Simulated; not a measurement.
**From J_ij to an ordering temperature, by hand: MnCuO2 (Crednerite)**

The couplings of MnCuO2 (Crednerite) come from one DFT run. What ordering temperature do they give in mean field, and can the program's values be reproduced by hand?

Main program and level: unnamed code; PBEsol with U = 6 eV on Cu d and U = 4 eV on Mn d; plane-wave spin-polarised DFT, collinear, default PAW files, exchange couplings from one run's states.

The database entry behind the starting cell differs from later determinations by our own check (a about 1 % short, old inner coordinates), so it need not match the best structure at ambient conditions.

In doubt: couplings from runs with rigid moments are approximate, which bears on exchange couplings and what follows from them.

## (1) Set-up

Symmetry: C2/m, No. 12, monoclinic system. The conventional cell has a = 5.530 Å, b = 2.884 Å, c = 5.898 Å, α = 90.00°, β = 104.60°, γ = 90.00°. Nearest to Mn lie 6 O at 1.79 to 2.24 Å. Nearest to Cu lie 2 O at 2.04 Å. O has 3 Mn at 1.79 to 2.24 Å and 1 Cu at 2.04 Å nearest. Farther neighbours and most contacts between anions are not listed.

Coordinates:

```cif
data_structure
_symmetry_space_group_name_H-M 'C2/m'
_symmetry_Int_Tables_number 12
_cell_length_a 5.5300
_cell_length_b 2.8840
_cell_length_c 5.8980
_cell_angle_alpha 90.000
_cell_angle_beta 104.600
_cell_angle_gamma 90.000
_cell_volume 91.03
loop_
_atom_site_label
_atom_site_type_symbol
_atom_site_symmetry_multiplicity
_atom_site_Wyckoff_symbol
_atom_site_fract_x
_atom_site_fract_y
_atom_site_fract_z
_atom_site_occupancy
Mn1 Mn 2 a 0.00000 0.00000 0.00000 1
Cu1 Cu 2 d 0.00000 0.50000 0.50000 1
O1 O 4 i 0.41600 0.00000 0.14300 1
```

## (2) What the run gave

input.yaml

```yaml
crystal:
  lattice:
    - [2.765, -1.442, 0.0]
    - [5.53, 2.884, 0.0]
    - [1.2782949251, 1.442, 5.7075486875]
  atoms:
    - { symbol: Mn, position: [0.0, 0.0, 0.0], spin: 3.0 }
    - { symbol: Mn, position: [0.0, 0.5, 0.0], spin: -3.0 }
    - { symbol: Cu, position: [0.5, 0.0, 0.5] }
    - { symbol: Cu, position: [0.5, 0.5, 0.5] }
    - { symbol: O, position: [0.416, 0.1365, 0.143] }
    - { symbol: O, position: [0.416, 0.6365, 0.143] }
    - { symbol: O, position: [0.584, 0.8635, 0.857] }
    - { symbol: O, position: [0.584, 0.3635, 0.857] }
magnetization:
  spin_polarized: true
kpoints:
  mp_grid: { grid: [10, 6, 5] }
  band_path:
    path:
      - [0.0, 0.0, 0.0]
      - [-0.5, -0.5, 0.0]
      - [0.0, 0.0, -0.5]
      - [0.0, 0.0, 0.0]
      - [0.0, -0.5, 0.0]
      - [-0.5, -1.0, -0.5]
      - [0.0, 0.0, 0.0]
    npoints: 11
hamiltonian:
  xc: pbesol
  hubbard:
    sites:
      - { species: Cu, l: d, u_eff: 6.0, starting_ns: occupation_matrices }
      - { species: Mn, l: d, u_eff: 4.0, starting_ns: occupation_matrices }
    projectors: ortho-atomic
scf:
  occupations: { method: fermi_dirac, width: 0.05 }
  lower_state_search: "off"
output:
  write_bands: true
  eigenstates:
    nscf_kmesh: { grid: [10, 6, 5] }
    top_band: c92
    exchange_couplings: { magnetic: [{ species: Mn }] }
checkpoint:
  read: ground.run
```

Launch:

```
$ dft run input.yaml --threads 4 --pin off --max-ram 8192MiB --backend cpu --events-out ev --progress --plain --runs-dir out
```

Numbers of over 12 decimals in the logs are rounded to 6 here.

Output:

```text
[...]
k-point 1 ↑: bands = [... 42 lower, 8.1643, 8.8959, 8.9168, 10.3678, 11.7881, 13.1167, 13.5357, 13.9537, ... 9 higher]
  k-point 2 ↑: bands = [... 42 lower, 8.2877, 8.9186, 9.0167, 10.3090, 12.4733, 12.8842, 13.6644, 13.9499, ... 9 higher]
  k-point 151 ↓: bands = [... 42 lower, 8.4475, 9.0444, 9.1900, 10.2797, 12.5383, 12.9451, 13.7170, 13.9903, ... 9 higher]
Occupation matrices written to <dir>
[key lines of the parts left out:]
SCF converged after 12 iterations
Magnetization: 0.0000 μB (46.0000 up, 46.0000 down)
Free energy (F): -23149.904675 eV
Fermi energy:    11.056195 eV
```

Elapsed: 35 min, on 4 threads of Arm Neoverse V2, shared host; peak memory 3.2 GiB; 2.3 h of CPU time.

This run about the antiferromagnetic state, at constrained moments, gave the couplings below. The convention is E = −Σ J_ij e_i·e_j over ordered pairs of unit vectors, so every pair counts twice and J > 0 favours parallel moments. The Mn atoms that carry the moments see the same couplings, so one of them stands for all; s is +1 for neighbours whose moment is parallel in this state and −1 for opposed ones.

| distance (Å) | neighbours z | s | J (meV) |
| --- | --- | --- | --- |
| 2.88 | 2 | -1 | -18.9 |
| 3.12 | 2 | +1 | -2.19 |
| 3.12 | 2 | -1 | -2.84 |

Shells beyond 3.12 Å are left out: from this cut on the running sum stays, over the next shells, within 2.5 % of the sum out to 11.7 Å, so closeness to the program's value is partly built in; the exercise shows the formula.

## (3) Mean-field temperature

Replace the neighbours of one spin by their thermal mean, ⟨e_j⟩ = s_j m ẑ. Since each pair enters the energy twice, the spin feels E = −h e_z with h = 2 J₀ m and J₀ = Σ z s J. A classical unit vector in this field has m = L(h/k_BT), and the Langevin function starts as L(x) ≈ x/3. A solution with m ≠ 0 first appears where 2 J₀/(3 k_BT) = 1.

| distance (Å) | z × s × J | term (meV) | running J₀ (meV) | 2 J₀/3k_B (K) |
| --- | --- | --- | --- | --- |
| 2.88 | 2 × (-1) × (-18.9) | 37.8 | 37.8 | 292 |
| 3.12 | 2 × (+1) × (-2.19) | -4.38 | 33.4 | 259 |
| 3.12 | 2 × (-1) × (-2.84) | 5.68 | 39.1 | 303 |

With k_B = 0.08617 meV/K: T = 2 × 39.10 / (3 × 0.08617) = 303 K. The program, summing all shells, gives 307 K.

## (4) Summary of results

```yaml
j0_from_the_table: 39.1 meV
mean_field_temperature_by_hand: 303 K
mean_field_temperature_of_the_program: 307 K
```

The table gives J₀ = 39.1 meV and a mean-field temperature of 303 K, 1.5 % from the program's value. Summed by distance, the neighbours at 2.88 Å support the order most, with 37.8 meV. The negative terms, 1 of 3, work against the order and lower J₀ by 4.38 meV together. Couplings as large as those listed do not join the spins in all three directions, so the real order hangs on weaker ones, and an isotropic model of layers or chains alone would not order above 0 K. Fluctuations lower the estimate: 79.1 K by Tyablikov, against 307 K in mean field.

What this leaves open: In sibling runs with other settings (the kind of rotation, the Hubbard U and strain; 9 of 9 at rigid moments) the mean-field temperature, where this order stays the lowest by its couplings, runs from 175 to 493 K. This exercise is set only for crystals whose listed pairs give the program's mean-field value within 4 %, so that agreement is no test of the method. Temperatures are for classical spins of fixed length. The cell is a database entry; whether it is the phase that this substance takes at low temperature was not checked, so the results belong to this structure alone. Left out of this account: 1 Monte Carlo run that failed a check (kept pairs that miss the full mean field or do not join the spins in all directions, a cold end out of equilibrium, or a doubtful anisotropy). The program's own search for lower states was off in the run that this rests on.

[Logs and program files are shortened in this print: banners, set-up blocks, solver, clock and traceback lines can be left out without a mark of their own.]

[Logs are printed without paths, hosts, clocks, repeated set-up lines and the standing remarks that a program may print on its own settings, such as how far it seeks lower states.]

[Hosts, paths, dates, database ids (printed as entryN), source tags and the programs' standing remarks are cut or masked in the printed files.]

[Where a cell is said to come from a database of computed structures, the database is the Materials Project.]
